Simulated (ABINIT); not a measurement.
## AlN (scaled on purpose to 1.04 of the tabulated volume): electron–phonon self-energy of the band edges in ABINIT

Wanted: Fan–Migdal and Debye–Waller terms at the band edges of AlN (scaled on purpose to 1.04 of the tabulated volume), and their convergence with the wavevector mesh.

Program: ABINIT 10.8.3. Level of theory: DFT LDA, scalar-relativistic, plane waves, PseudoDojo norm-conserving pseudopotentials. Results are calculated unless marked as measured.

## 1. The starting structure

The structure is cubic, space group Fm-3m (No. 225). Conventional cell: a = 4.123 Å, b = 4.123 Å, c = 4.123 Å, α = 90.00°, β = 90.00°, γ = 90.00°. Al has 6 N at 2.06 Å nearest. Nearest to N lie 6 Al at 2.06 Å. Farther neighbours and most contacts between anions are not listed.

Structure file:

```cif
data_structure
_symmetry_space_group_name_H-M 'P 1'
_symmetry_Int_Tables_number 1
_cell_length_a 2.9151
_cell_length_b 2.9151
_cell_length_c 2.9151
_cell_angle_alpha 60.000
_cell_angle_beta 60.000
_cell_angle_gamma 60.000
_cell_volume 17.52
loop_
_atom_site_label
_atom_site_type_symbol
_atom_site_fract_x
_atom_site_fract_y
_atom_site_fract_z
_atom_site_occupancy
Al1 Al 0.50000 0.50000 0.50000 1
N2 N 0.00000 0.00000 0.00000 1
```

## 2. Ground state

The ground state, with its potential written out for the Sternheimer part of the self-energy.

Input file gs.abi:

```
# ground state
tolvrs 1.0d-16
prtden 1
prtwf 1

# basis, mesh and filling
ecut 42.0
ngkpt 8 8 8
nshiftk 1
shiftk 0.0 0.0 0.0
istwfk *1
occopt 1
nband 4
nstep 100
diemac 9.0
prtebands 0
prtgsr 0

# cell and atoms
acell 5.508751493 5.508751493 5.508751493
rprim 
    -0.7071067812 0.0 0.7071067812
    0.0 0.7071067812 0.7071067812
    -0.7071067812 0.7071067812 0.0
ntypat 2
znucl 13 7
natom 2
typat 1 2
xred 
    0.5 0.5 0.5
    0.0 0.0 0.0
pp_dirpath "./pseudo"
pseudos "Al.upf, N.upf"

prtpot 1
```

Run with:

```sh
OMP_NUM_THREADS=1 mpirun -n 4 abinit gs.abi > gs.log
```

Numbers of over 12 decimals in the logs are rounded to 6 here.

Log:

```text
- input  file    -> gs.abi
- output file    -> gs.abo
- root for input  files -> gsi
- root for output files -> gso

 Symmetries : space group Fm -3 m (#225); Bravais cF (face-center cubic)
================================================================================
 Values of the parameters that define the memory need of the present run
     intxc =       0    ionmov =       0      iscf =       7    lmnmax =       6
     lnmax =       6     mgfft =      36  mpssoang =       3    mqgrid =    3001
[...]
0.04688    0.09375    0.04688    0.02344    0.01172
           xangst     -2.0612910428E+00  2.0612910428E+00  2.0612910428E+00
[...]
xcart     -3.8952755366E+00  3.8952755366E+00  3.8952755366E+00
                       0.0000000000E+00  0.0000000000E+00  0.0000000000E+00
             xred      5.0000000000E-01  5.0000000000E-01  5.0000000000E-01
                       0.0000000000E+00  0.0000000000E+00  0.0000000000E+00
            znucl       13.00000    7.00000

================================================================================
[key lines of the parts left out:]
pressure_GPa:  -2.0358E+01
```

Wall time 15 s (4 MPI ranks of Intel Xeon at 2.70GHz, shared host); peak memory 0.08 GiB.

This step gave:

```
free energy     : -349.2001 eV
volume per atom : 8.758 Å³
pressure        : -20.36 GPa
```

The run ends at a pressure of -20.36 GPa.

## 3. Phonons and first-order potentials

Phonons and first-order potentials on the 4×4×4 mesh, with the field response for the long-range dipole terms.

Input file dfpt.abi:

```
ndtset 9

# common to the responses
getwfk_filepath "gso_WFK"
nqpt 1
kptopt 3
rfphon 1
rfatpol 1 2
rfdir 1 1 1
tolvrs 1.0d-08
prtpot 1
prtwf 0
prepgkk 0

# d/dk
qpt1 0.0 0.0 0.0
kptopt1 2
rfphon1 0
rfelfd1 2
iscf1 -3
tolvrs1 0.0
tolwfr1 1.0d-18
prtwf1 1
prtpot1 0

# zone centre: displacements and field
qpt2 0.0 0.0 0.0
kptopt2 2
rfelfd2 3
getddk2 1

# the other wavevectors
qpt3 0.25 0.0 0.0
qpt4 0.5 0.0 0.0
qpt5 0.25 0.25 0.0
qpt6 0.5 0.25 0.0
qpt7 -0.25 0.25 0.0
qpt8 0.5 0.5 0.0
qpt9 -0.25 0.5 0.25
getwfq_filepath3 "gso_WFK"
getwfq_filepath4 "gso_WFK"
getwfq_filepath5 "gso_WFK"
getwfq_filepath6 "gso_WFK"
getwfq_filepath7 "gso_WFK"
getwfq_filepath8 "gso_WFK"
getwfq_filepath9 "gso_WFK"

# basis, mesh and filling
ecut 42.0
ngkpt 8 8 8
nshiftk 1
shiftk 0.0 0.0 0.0
istwfk *1
occopt 1
nband 4
nstep 100
diemac 9.0
prtebands 0
prtgsr 0

# cell and atoms
acell 5.508751493 5.508751493 5.508751493
rprim 
    -0.7071067812 0.0 0.7071067812
    0.0 0.7071067812 0.7071067812
    -0.7071067812 0.7071067812 0.0
ntypat 2
znucl 13 7
natom 2
typat 1 2
xred 
    0.5 0.5 0.5
    0.0 0.0 0.0
pp_dirpath "./pseudo"
pseudos "Al.upf, N.upf"
```

Run with:

```sh
OMP_NUM_THREADS=1 mpirun -n 4 abinit dfpt.abi > dfpt.log
```

Log:

```text
- input  file    -> dfpt.abi
- output file    -> dfpt.abo
- root for input  files -> dfpti
- root for output files -> dfpto

 DATASET    1 : space group Fm -3 m (#225); Bravais cF (face-center cubic)
================================================================================
 Values of the parameters that define the memory need for DATASET  1 (RF).
     intxc =       0      iscf =      -3    lmnmax =       6     lnmax =       6
     mgfft =      36  mpssoang =       3    mqgrid =    3001     natom =       2
[...]
[...]
                       outvars : Printing only first  50 k-points.
           xangst     -2.0612910428E+00  2.0612910428E+00  2.0612910428E+00
[...]
xcart     -3.8952755366E+00  3.8952755366E+00  3.8952755366E+00
                       0.0000000000E+00  0.0000000000E+00  0.0000000000E+00
             xred      5.0000000000E-01  5.0000000000E-01  5.0000000000E-01
                       0.0000000000E+00  0.0000000000E+00  0.0000000000E+00
            znucl       13.00000    7.00000

================================================================================
```

Run time: 20 min. Hardware: 4 MPI ranks; peak memory 0.14 GiB; 80 min of CPU time.

ε∞:

```
5.29 0.00 0.00
0.00 5.29 0.00
0.00 0.00 5.29
```

The ε∞ is isotropic, 5.29.

## 4. Bands for the sum, k-mesh 4×4×4

The sum over wavevectors needs wavefunctions at k + q, with a few empty bands.

Input file nscf4_14.abi:

```
# bands on the mesh of the sum
iscf -2
getden_filepath "gso_DEN"
tolwfr 1.0d-16
nbdbuf 4
prtwf 1

# basis, mesh and filling
ecut 42.0
ngkpt 4 4 4
nshiftk 1
shiftk 0.0 0.0 0.0
istwfk *1
occopt 1
nband 18
nstep 100
diemac 9.0
prtebands 0
prtgsr 0

# cell and atoms
acell 5.508751493 5.508751493 5.508751493
rprim 
    -0.7071067812 0.0 0.7071067812
    0.0 0.7071067812 0.7071067812
    -0.7071067812 0.7071067812 0.0
ntypat 2
znucl 13 7
natom 2
typat 1 2
xred 
    0.5 0.5 0.5
    0.0 0.0 0.0
pp_dirpath "./pseudo"
pseudos "Al.upf, N.upf"
```

Run with:

```sh
OMP_NUM_THREADS=1 mpirun -n 4 abinit nscf4_14.abi > nscf4_14.log
```

Log:

```text
- input  file    -> nscf4_14.abi
- output file    -> nscf4_14.abo
- root for input  files -> nscf4_14i
- root for output files -> nscf4_14o

 Symmetries : space group Fm -3 m (#225); Bravais cF (face-center cubic)
================================================================================
 Values of the parameters that define the memory need of the present run
     intxc =       0    ionmov =       0      iscf =      -2    lmnmax =       6
     lnmax =       6     mgfft =      36  mpssoang =       3    mqgrid =    3001
[...]
typat      1  2
              wtk        0.01563    0.12500    0.06250    0.09375    0.37500    0.18750
                         0.04688    0.09375
           xangst     -2.0612910428E+00  2.0612910428E+00  2.0612910428E+00
[...]
xcart     -3.8952755366E+00  3.8952755366E+00  3.8952755366E+00
                       0.0000000000E+00  0.0000000000E+00  0.0000000000E+00
             xred      5.0000000000E-01  5.0000000000E-01  5.0000000000E-01
                       0.0000000000E+00  0.0000000000E+00  0.0000000000E+00
            znucl       13.00000    7.00000

================================================================================
```

Wall time 5.1 s (4 MPI ranks); peak memory 0.07 GiB.

This step gave:

- gap on the mesh of this run: 3.943 eV

## 5. Self-energy, k-mesh 4×4×4, fine mesh 4×4×4

The Fan–Migdal and Debye–Waller terms at the band edges. High empty bands enter by the Sternheimer equation, and the divergence of polar coupling at the zone centre is integrated analytically.

Input file eph_q4.abi:

```
# electron-phonon self-energy
optdriver 7
eph_task 4
getddb_filepath "merged_DDB"
getdvdb_filepath "merged_DVDB"
getwfk_filepath "nscf4_14o_WFK"
getpot_filepath "gso_POT"
ddb_ngqpt 4 4 4
eph_ngqpt_fine 4 4 4
eph_stern 1
eph_intmeth 1
zcut 0.01 eV
tmesh 0.0 100.0 9
gw_qprange 0
symsigma 1
eph_frohl_ntheta 12
nfreqsp 241
freqspmax 2.4 eV
prtphdos 0
mixprec 1
boxcutmin 1.1
tolwfr 1.0d-14

# basis, mesh and filling
ecut 42.0
ngkpt 4 4 4
nshiftk 1
shiftk 0.0 0.0 0.0
istwfk *1
occopt 1
nband 14
nstep 100
diemac 9.0
prtebands 0
prtgsr 0

# cell and atoms
acell 5.508751493 5.508751493 5.508751493
rprim 
    -0.7071067812 0.0 0.7071067812
    0.0 0.7071067812 0.7071067812
    -0.7071067812 0.7071067812 0.0
ntypat 2
znucl 13 7
natom 2
typat 1 2
xred 
    0.5 0.5 0.5
    0.0 0.0 0.0
pp_dirpath "./pseudo"
pseudos "Al.upf, N.upf"
```

Input file mrgddb.in:

```
merged_DDB
merged
8
dfpto_DS2_DDB
dfpto_DS3_DDB
dfpto_DS4_DDB
dfpto_DS5_DDB
dfpto_DS6_DDB
dfpto_DS7_DDB
dfpto_DS8_DDB
dfpto_DS9_DDB
```

Input file mrgdv.in:

```
merged_DVDB
merged
28
dfpto_DS2_POT1
dfpto_DS2_POT4
dfpto_DS3_POT1
dfpto_DS3_POT2
dfpto_DS3_POT4
dfpto_DS3_POT5
dfpto_DS4_POT1
dfpto_DS4_POT2
dfpto_DS4_POT4
dfpto_DS4_POT5
dfpto_DS5_POT1
dfpto_DS5_POT4
dfpto_DS6_POT1
dfpto_DS6_POT2
dfpto_DS6_POT3
dfpto_DS6_POT4
dfpto_DS6_POT5
dfpto_DS6_POT6
dfpto_DS7_POT1
dfpto_DS7_POT3
dfpto_DS7_POT4
dfpto_DS7_POT6
dfpto_DS8_POT1
dfpto_DS8_POT4
dfpto_DS9_POT1
dfpto_DS9_POT2
dfpto_DS9_POT4
dfpto_DS9_POT5
```

Run with:

```sh
OMP_NUM_THREADS=1 mpirun -n 4 abinit eph_q4.abi > eph_q4.log
```

Log:

```text
- input  file    -> eph_q4.abi
- output file    -> eph_q4.abo
- root for input  files -> eph_q4i
- root for output files -> eph_q4o

 Symmetries : space group Fm -3 m (#225); Bravais cF (face-center cubic)
================================================================================
 Values of the parameters that define the memory need of the present run
     intxc =       0    ionmov =       0      iscf =       7    lmnmax =       6
     lnmax =       6     mgfft =      18  mpssoang =       3    mqgrid =    3001
[...]
tolwfr      1.00000000E-14
            tmesh      0.00000000E+00  1.00000000E+02  9.00000000E+00
            typat      1  2
           xangst     -2.0612910428E+00  2.0612910428E+00  2.0612910428E+00
[...]
xcart     -3.8952755366E+00  3.8952755366E+00  3.8952755366E+00
                       0.0000000000E+00  0.0000000000E+00  0.0000000000E+00
             xred      5.0000000000E-01  5.0000000000E-01  5.0000000000E-01
                       0.0000000000E+00  0.0000000000E+00  0.0000000000E+00
             zcut      3.67493222E-04 Hartree
            znucl       13.00000    7.00000

================================================================================
```

Wall time 7.7 s (4 MPI ranks); peak memory 0.09 GiB; 30 s of CPU time.

Bands 1 to 4 are filled. Self energy, by row:

```csv
T (K),k1,k2,k3,band,E_KS (eV),E_QP (eV),E_QP - E_KS (eV),Re Sigma(E_KS) (eV),Im Sigma(E_KS) (eV),Z,Fan-Migdal (eV),Debye-Waller (eV)
0,0,0,0,2,8.747,9.03,0.282,0.313,-0.001,0.901,-2.756,3.069
0,0,0,0,3,8.747,9.03,0.282,0.313,-0.001,0.901,-2.756,3.069
0,0,0,0,4,8.747,9.03,0.282,0.313,-0.001,0.901,-2.756,3.069
0,0,0,0,5,13.71,13.31,-0.393,-0.407,0,0.965,-0.778,0.371
300,0,0,0,2,8.747,9.026,0.279,0.319,-0.001,0.876,-3.651,3.969
300,0,0,0,3,8.747,9.026,0.279,0.319,-0.001,0.876,-3.651,3.969
300,0,0,0,4,8.747,9.026,0.279,0.319,-0.001,0.876,-3.651,3.969
300,0,0,0,5,13.71,13.28,-0.426,-0.444,0,0.959,-0.94,0.496
600,0,0,0,2,8.747,9.026,0.279,0.343,-0.002,0.815,-6.014,6.356
600,0,0,0,3,8.747,9.026,0.279,0.343,-0.002,0.815,-6.014,6.356
600,0,0,0,4,8.747,9.026,0.279,0.343,-0.002,0.815,-6.014,6.356
600,0,0,0,5,13.71,13.19,-0.516,-0.549,-0.001,0.94,-1.356,0.808
0,0.5,0.5,0,3,6.089,6.306,0.217,0.239,-0.001,0.91,-1.851,2.09
0,0.5,0.5,0,4,6.089,6.306,0.217,0.239,-0.001,0.91,-1.851,2.09
0,0.5,0.5,0,5,12.69,12.4,-0.294,-0.301,0,0.974,-0.44,0.138
300,0.5,0.5,0,3,6.089,6.296,0.207,0.232,-0.001,0.891,-2.475,2.707
300,0.5,0.5,0,4,6.089,6.296,0.207,0.232,-0.001,0.891,-2.475,2.707
300,0.5,0.5,0,5,12.69,12.39,-0.302,-0.313,0,0.967,-0.534,0.221
600,0.5,0.5,0,3,6.089,6.274,0.185,0.22,-0.002,0.842,-4.119,4.339
600,0.5,0.5,0,4,6.089,6.274,0.185,0.22,-0.002,0.842,-4.119,4.339
600,0.5,0.5,0,5,12.69,12.37,-0.325,-0.343,-0.001,0.949,-0.731,0.388
```

Non-adiabatic Allen-Heine-Cardona theory, fixed cell. Table of shift of the fundamental gap, on the mass shell by temperature:

```csv
temperature (K),"shift of the fundamental gap, on the mass shell (meV)"
0,-614
100,-616
200,-621
300,-632
400,-647
500,-665
600,-686
700,-707
800,-730
```

## 6. Self-energy, k-mesh 8×8×8, fine mesh 8×8×8

A denser mesh for the sum, with the potentials interpolated from the coarse one.

eph_q8.abi, as its differences from eph_q4.abi of step 5:

```diff
@@ -5,6 +5,6 @@
 getdvdb_filepath "merged_DVDB"
-getwfk_filepath "nscf4_14o_WFK"
+getwfk_filepath "nscf8_14o_WFK"
 getpot_filepath "gso_POT"
 ddb_ngqpt 4 4 4
-eph_ngqpt_fine 4 4 4
+eph_ngqpt_fine 8 8 8
 eph_stern 1
@@ -25,3 +25,3 @@
 ecut 42.0
-ngkpt 4 4 4
+ngkpt 8 8 8
 nshiftk 1
```

Run with:

```sh
OMP_NUM_THREADS=1 mpirun -n 4 abinit eph_q8.abi > eph_q8.log
```

Log:

```text
- input  file    -> eph_q8.abi
- output file    -> eph_q8.abo
- root for input  files -> eph_q8i
- root for output files -> eph_q8o

 Symmetries : space group Fm -3 m (#225); Bravais cF (face-center cubic)
================================================================================
 Values of the parameters that define the memory need of the present run
     intxc =       0    ionmov =       0      iscf =       7    lmnmax =       6
     lnmax =       6     mgfft =      18  mpssoang =       3    mqgrid =    3001
[...]
tolwfr      1.00000000E-14
            tmesh      0.00000000E+00  1.00000000E+02  9.00000000E+00
            typat      1  2
           xangst     -2.0612910428E+00  2.0612910428E+00  2.0612910428E+00
[...]
xcart     -3.8952755366E+00  3.8952755366E+00  3.8952755366E+00
                       0.0000000000E+00  0.0000000000E+00  0.0000000000E+00
             xred      5.0000000000E-01  5.0000000000E-01  5.0000000000E-01
                       0.0000000000E+00  0.0000000000E+00  0.0000000000E+00
             zcut      3.67493222E-04 Hartree
            znucl       13.00000    7.00000

================================================================================
```

It took 13 s on 4 MPI ranks; peak memory 0.09 GiB.

Bands 1 to 4 are filled; E_QP and Z are left blank where the level sits near a pole and the linearised equation fails. Self energy, by row:

```csv
T (K),k1,k2,k3,band,E_KS (eV),E_QP (eV),E_QP - E_KS (eV),Re Sigma(E_KS) (eV),Im Sigma(E_KS) (eV),Z,Fan-Migdal (eV),Debye-Waller (eV)
0,0,0,0,2,8.747,8.924,0.176,0.22,-0.002,0.802,-2.893,3.113
0,0,0,0,3,8.747,8.924,0.176,0.22,-0.002,0.802,-2.893,3.113
0,0,0,0,4,8.747,8.924,0.176,0.22,-0.002,0.802,-2.893,3.113
0,0,0,0,5,13.71,-,-,-0.302,-0.014,-,-0.679,0.377
300,0,0,0,2,8.747,8.918,0.171,0.231,-0.004,0.738,-3.923,4.154
300,0,0,0,3,8.747,8.918,0.171,0.231,-0.004,0.738,-3.923,4.154
300,0,0,0,4,8.747,8.918,0.171,0.231,-0.004,0.738,-3.923,4.154
300,0,0,0,5,13.71,-,-,-0.343,-0.015,-,-0.864,0.52
600,0,0,0,2,8.747,8.905,0.158,0.284,-0.008,0.557,-6.435,6.719
600,0,0,0,3,8.747,8.905,0.158,0.284,-0.008,0.557,-6.435,6.719
600,0,0,0,4,8.747,8.905,0.158,0.284,-0.008,0.557,-6.435,6.719
600,0,0,0,5,13.71,-,-,-0.459,-0.018,-,-1.314,0.855
0,0.5,0.5,0,3,6.089,-,-,-0.057,-0.122,-,-2.177,2.12
0,0.5,0.5,0,4,6.089,-,-,-0.057,-0.122,-,-2.177,2.12
0,0.5,0.5,0,5,12.69,12.5,-0.188,-0.196,0,0.957,-0.338,0.142
300,0.5,0.5,0,3,6.089,-,-,-0.073,-0.128,-,-2.907,2.834
300,0.5,0.5,0,4,6.089,-,-,-0.073,-0.128,-,-2.907,2.834
300,0.5,0.5,0,5,12.69,12.49,-0.2,-0.211,-0.001,0.949,-0.445,0.234
600,0.5,0.5,0,3,6.089,-,-,-0.12,-0.154,-,-4.706,4.586
600,0.5,0.5,0,4,6.089,-,-,-0.12,-0.154,-,-4.706,4.586
600,0.5,0.5,0,5,12.69,12.46,-0.233,-0.253,-0.001,0.924,-0.667,0.414
```

Non-adiabatic Allen-Heine-Cardona theory, fixed cell. Table of shift of the fundamental gap, on the mass shell by temperature:

```csv
temperature (K),"shift of the fundamental gap, on the mass shell (meV)"
0,-416
100,-418
200,-425
300,-442
400,-468
500,-500
600,-537
700,-575
800,-615
```

On the mass shell the zero-point shift moves by +198 meV from the mesh before.

## 7. The electron–phonon self-energy, k-mesh 16×16×16, fine mesh 16×16×16

A denser mesh for the sum, with the potentials interpolated from the coarse one.

eph_q16.abi, as its differences from eph_q8.abi of step 6:

```diff
@@ -5,6 +5,6 @@
 getdvdb_filepath "merged_DVDB"
-getwfk_filepath "nscf8_14o_WFK"
+getwfk_filepath "nscf16_14o_WFK"
 getpot_filepath "gso_POT"
 ddb_ngqpt 4 4 4
-eph_ngqpt_fine 8 8 8
+eph_ngqpt_fine 16 16 16
 eph_stern 1
@@ -25,3 +25,3 @@
 ecut 42.0
-ngkpt 8 8 8
+ngkpt 16 16 16
 nshiftk 1
```

Run with:

```sh
OMP_NUM_THREADS=1 mpirun -n 4 abinit eph_q16.abi > eph_q16.log
```

Log:

```text
- input  file    -> eph_q16.abi
- output file    -> eph_q16.abo
- root for input  files -> eph_q16i
- root for output files -> eph_q16o

 Symmetries : space group Fm -3 m (#225); Bravais cF (face-center cubic)
================================================================================
 Values of the parameters that define the memory need of the present run
     intxc =       0    ionmov =       0      iscf =       7    lmnmax =       6
     lnmax =       6     mgfft =      18  mpssoang =       3    mqgrid =    3001
[...]
tolwfr      1.00000000E-14
            tmesh      0.00000000E+00  1.00000000E+02  9.00000000E+00
            typat      1  2
           xangst     -2.0612910428E+00  2.0612910428E+00  2.0612910428E+00
[...]
xcart     -3.8952755366E+00  3.8952755366E+00  3.8952755366E+00
                       0.0000000000E+00  0.0000000000E+00  0.0000000000E+00
             xred      5.0000000000E-01  5.0000000000E-01  5.0000000000E-01
                       0.0000000000E+00  0.0000000000E+00  0.0000000000E+00
             zcut      3.67493222E-04 Hartree
            znucl       13.00000    7.00000

================================================================================
```

Wall time 57 s (4 MPI ranks); peak memory 0.11 GiB; 3.8 min of CPU time.

Bands 1 to 4 are filled; E_QP and Z are left blank where the level sits near a pole and the linearised equation fails. Self energy, by row:

```csv
T (K),k1,k2,k3,band,E_KS (eV),E_QP (eV),E_QP - E_KS (eV),Re Sigma(E_KS) (eV),Im Sigma(E_KS) (eV),Z,Fan-Migdal (eV),Debye-Waller (eV)
0,0,0,0,2,8.747,8.877,0.129,0.192,-0.005,0.674,-2.936,3.128
0,0,0,0,3,8.747,8.877,0.129,0.192,-0.005,0.674,-2.936,3.128
0,0,0,0,4,8.747,8.877,0.129,0.192,-0.005,0.674,-2.936,3.128
0,0,0,0,5,13.71,13.48,-0.228,-0.252,-0.003,0.904,-0.63,0.379
300,0,0,0,2,8.747,8.866,0.119,0.205,-0.008,0.58,-4.068,4.272
300,0,0,0,3,8.747,8.866,0.119,0.205,-0.008,0.58,-4.068,4.272
300,0,0,0,4,8.747,8.866,0.119,0.205,-0.008,0.58,-4.068,4.272
300,0,0,0,5,13.71,13.45,-0.261,-0.295,-0.004,0.886,-0.83,0.535
600,0,0,0,2,8.747,-,-,0.253,-0.018,-,-6.701,6.954
600,0,0,0,3,8.747,-,-,0.253,-0.018,-,-6.701,6.954
600,0,0,0,4,8.747,-,-,0.253,-0.018,-,-6.701,6.954
600,0,0,0,5,13.71,13.36,-0.345,-0.419,-0.005,0.824,-1.304,0.885
0,0.5,0.5,0,3,6.089,-,-,0.159,-0.134,-,-1.972,2.13
0,0.5,0.5,0,4,6.089,-,-,0.159,-0.134,-,-1.972,2.13
0,0.5,0.5,0,5,12.69,12.55,-0.139,-0.154,-0.001,0.903,-0.297,0.143
300,0.5,0.5,0,3,6.089,-,-,0.153,-0.155,-,-2.761,2.914
300,0.5,0.5,0,4,6.089,-,-,0.153,-0.155,-,-2.761,2.914
300,0.5,0.5,0,5,12.69,12.54,-0.152,-0.171,-0.001,0.888,-0.412,0.241
600,0.5,0.5,0,3,6.089,-,-,0.155,-0.223,-,-4.592,4.747
600,0.5,0.5,0,4,6.089,-,-,0.155,-0.223,-,-4.592,4.747
600,0.5,0.5,0,5,12.69,12.51,-0.185,-0.224,-0.002,0.824,-0.652,0.427
```

Non-adiabatic Allen-Heine-Cardona theory, fixed cell. Table of shift of the fundamental gap, on the mass shell by temperature:

```csv
temperature (K),"shift of the fundamental gap, on the mass shell (meV)"
0,-346
100,-348
200,-357
300,-376
400,-403
500,-438
600,-477
700,-520
800,-563
```

On the mass shell the zero-point shift moves by +70 meV from the mesh before.

[end of part 1 of 2]

[Launcher and loader lines and one remark on files are left out of these logs.]

[Logs are printed without paths, hosts, clocks, repeated set-up lines and the standing remarks that a program may print on its own settings, such as how far it seeks lower states.]

[Hosts, paths, dates, database ids (printed as entryN), source tags and the programs' standing remarks are cut or masked in the printed files.]
